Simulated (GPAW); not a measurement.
**AgI: second-harmonic generation and kin**

Aim: the second-order susceptibility of AgI, which has no centre of inversion. The cell comes from an older database entry, whose edges can differ from later determinations, mostly by under a per cent.

Main program and level: GPAW 26.7.0; DFT, LDA, plane-wave PAW (GPAW data sets), scalar-relativistic, independent-particle second-harmonic generation.

Most raw output is cut from this account.

The database entry behind the starting cell differs from later determinations by our own check (about 0.3 % short), so it need not match the best structure at ambient conditions.

## 1. Set-up

Symmetry: F-43m, No. 216, cubic system. Conventional cell: a = 6.473 Å, b = 6.473 Å, c = 6.473 Å, α = 90.00°, β = 90.00°, γ = 90.00°. I has 4 Ag at 2.80 Å nearest. Nearest to Ag lie 4 I at 2.80 Å. Farther neighbours and most contacts between anions are not listed.

As a file:

```
I Ag
1.0
     0.00000    3.23650    3.23650
     3.23650    0.00000    3.23650
     3.23650    3.23650    0.00000
I Ag
1 1
Cartesian
  4.8548 4.8548 4.8548
  0.0000 0.0000 0.0000
```

## 2. Ground state

The self-consistent density comes first; it also tells whether there is a gap, which decides the occupations and the need for a Drude term.

This step: DFT, LDA, plane-wave PAW (GPAW data sets), scalar-relativistic, ground state (GPAW 26.7.0).

Contents of gs.py:

```python
from ase import Atoms
from ase.dft.bandgap import bandgap
from gpaw import GPAW, PW, FermiDirac

atoms = Atoms(['I', 'Ag'],
              cell=[[0.000000000000, 3.236500000000, 3.236500000000],
                    [3.236500000000, 0.000000000000, 3.236500000000],
                    [3.236500000000, 3.236500000000, 0.000000000000]],
              scaled_positions=[[0.750000000000, 0.750000000000, 0.750000000000],
                                [0.000000000000, 0.000000000000, 0.000000000000]],
              pbc=[True, True, True])
atoms.calc = GPAW(mode=PW(500), xc='LDA', kpts={'size': (6, 6, 6), 'gamma': True},
                  occupations=FermiDirac(0.05), maxiter=150, txt='gs.txt')
print('energy (eV)', atoms.get_potential_energy())
print('Fermi level (eV)', atoms.calc.get_fermi_level())
print('valence electrons', atoms.calc.get_number_of_electrons())
print('gap (eV)', bandgap(atoms.calc, output=None)[0])
print('direct gap (eV)', bandgap(atoms.calc, direct=True, output=None)[0])
atoms.calc.write('gs.gpw')
```

On the command line:

```console
OMP_NUM_THREADS=1 python gs.py
```

Wall time 5.9 s (1 thread of Arm Neoverse V2, shared host); peak memory 0.14 GiB.

This step gave:

- energy: -6.187 eV
- Fermi energy: 3.394 eV
- gap on the k-mesh: 1.054 eV
- direct gap on the mesh: 1.054 eV
- electrons: 24

There is a gap, 1.05 eV on this mesh (points off the mesh can give less).

## 3. Momentum matrix elements

Second-order sums need momentum matrix elements between all pairs of bands on a mesh that isn't folded by the point group.

This step: DFT, LDA, plane-wave PAW (GPAW data sets), scalar-relativistic, bands at fixed density, momentum matrix elements (GPAW 26.7.0).

Contents of nlo.py:

```python
from ase.dft.bandgap import bandgap
from gpaw import GPAW, FermiDirac
from gpaw.nlopt.matrixel import make_nlodata

calc = GPAW('gs.gpw').fixed_density(kpts={'size': (8, 8, 8), 'gamma': False}, nbands=28, convergence={'bands': 22},
                                    occupations=FermiDirac(0.001), symmetry={'point_group': False, 'time_reversal': True}, txt='nlo.txt')
print('gap (eV)', bandgap(calc, output=None)[0])
print('direct gap (eV)', bandgap(calc, direct=True, output=None)[0])
print('top band over the Fermi level (eV)', min(calc.get_eigenvalues(kpt=k)[21] for k in range(len(calc.get_ibz_k_points()))) - calc.get_fermi_level())
calc.write('nlo.gpw', mode='all')
make_nlodata('nlo.gpw', ni=0, nf=22).write('mml.npz')
```

On the command line:

```console
OMP_NUM_THREADS=1 python nlo.py
```

Elapsed: 2 min, on 1 thread; peak memory 0.48 GiB.

This step gave:

| Property | Result |
| --- | --- |
| direct gap on the mesh | 1.324 eV |

## 4. Second-harmonic generation

χ(2) couples two photons to one and vanishes in a crystal with a centre of inversion.

This step: DFT, LDA, plane-wave PAW (GPAW data sets), scalar-relativistic, independent-particle second-harmonic generation (GPAW 26.7.0).

Contents of shg.py:

```python
import numpy as np
from gpaw.mpi import world
from gpaw.nlopt.basic import NLOData
from gpaw.nlopt.shg import get_shg

nlodata = NLOData.load('mml.npz', comm=world)
w = np.linspace(0.05, 6, 121)
for pol in ['xyz']:
    x = get_shg(nlodata, freqs=w, eta=0.1, pol=pol, eshift=0.5, gauge='lg', out_name=f'shg_{pol}.npy')
    np.savetxt(f'shg_{pol}.txt', np.c_[w, x[1].real * 1e12, x[1].imag * 1e12], fmt='%.5g', header='eV, Re and Im chi(2) in pm/V')
```

On the command line:

```console
OMP_NUM_THREADS=1 python shg.py
```

It took 13 s on 1 thread; peak memory 0.1 GiB.

Read-outs, printed or worked out from the files:

* largest chi(2) component at low energy: 18.88 pm/V
* largest chi(2) at a resonance: 114.8 pm/V

The |χ(2)(−2ω;ω,ω)|, xyz by pump photon energy:

```csv
pump photon energy (eV),"|χ(2)(−2ω;ω,ω)|, xyz (pm/V)"
0.2,19.3
0.4,21.0
0.6,24.7
0.8,33.6
1.0,23.6
1.2,26.3
1.4,27.1
1.6,40.9
1.8,42.2
2.0,62.2
2.2,59.5
2.4,44.4
2.6,48.6
2.8,45.7
3.0,96.8
3.2,112
3.4,90.2
3.6,83.0
3.8,79.9
4.0,13.2
4.2,29.5
4.4,32.2
4.6,42.1
4.8,60.3
5.0,45.9
5.2,49.4
5.4,43.1
5.6,46.0
5.8,40.4
6.0,26.9
```

## 5. Shift current

The shift current is the intrinsic part of the bulk photovoltaic effect.

This step: DFT, LDA, plane-wave PAW (GPAW data sets), scalar-relativistic, independent-particle shift current (GPAW 26.7.0).

Contents of shift.py:

```python
import numpy as np
from ase.units import Ha
from gpaw.mpi import world
from gpaw.nlopt.basic import NLOData
from gpaw.nlopt.shift import get_shift

nlodata = NLOData.load('mml.npz', comm=world)
w = np.linspace(0.0, 8, 121)
for pol in ['xyz']:
    x = get_shift(nlodata, freqs=w, eta=0.2, pol=pol, eshift=0.5 / Ha, Etol=0.01, out_name=f'shift_{pol}.npy')
    np.savetxt(f'shift_{pol}.txt', np.c_[w, x[1].real * 1e6], fmt='%.5g', header='eV, sigma in uA/V^2')
```

On the command line:

```console
OMP_NUM_THREADS=1 python shift.py
```

The job ended after 0.98 s (1 thread; peak memory 0.1 GiB).

Numbers from this step:

- largest shift conductivity in size: 40.49 uA/V²

Table of shift-current conductivity, xyz by photon energy:

photon energy (eV), shift-current conductivity, xyz (uA/V²) and a bar:
```
      0.0        0.0 
      0.5        0.1 
      1.0        0.1 
      1.5        0.2 
      2.0        0.5 
      2.5        1.4 #
      3.0        1.7 #
      3.5        3.6 ###
      4.0        4.9 ####
      4.5        4.2 ####
      5.0        4.6 ####
      5.5        5.7 #####
      6.0       12.3 ##########
      6.5       21.4 ##################
      7.0       35.5 ##############################
      7.5       15.9 #############
      8.0       11.3 ##########
```

## 6. Results

```
largest chi(2) component at low energy (second-harmonic generation, xyz, scissors 0.5 eV) : 18.9 pm/V
largest shift conductivity in size (shift current, scissors 0.5 eV)                       : 40.5 uA/V²
```

The largest component at low energy is 18.9 pm/V with a scissors shift of 0.5 eV; the highest resonance of the components run reaches 115 pm/V on the program's fine grid, a height that hangs on mesh and broadening. Heights and fine structure depend on the k-mesh and the broadening typed. These are independent-particle sums without local fields or excitons; the scissors shift is typed, and χ(2) falls as the gap grows. Spin-orbit coupling is left out although heavy atoms are present. Second-order sums converge slowly in k, and this mesh is coarse, so single components can be off by a large factor.

[Machine, clock and banner lines and Python warnings are left out of the logs.]

[Logs are printed without paths, hosts, clocks, repeated set-up lines and the standing remarks that a program may print on its own settings, such as how far it seeks lower states.]

[Hosts, paths, dates, database ids (printed as entryN), source tags and the programs' standing remarks are cut or masked in the printed files.]
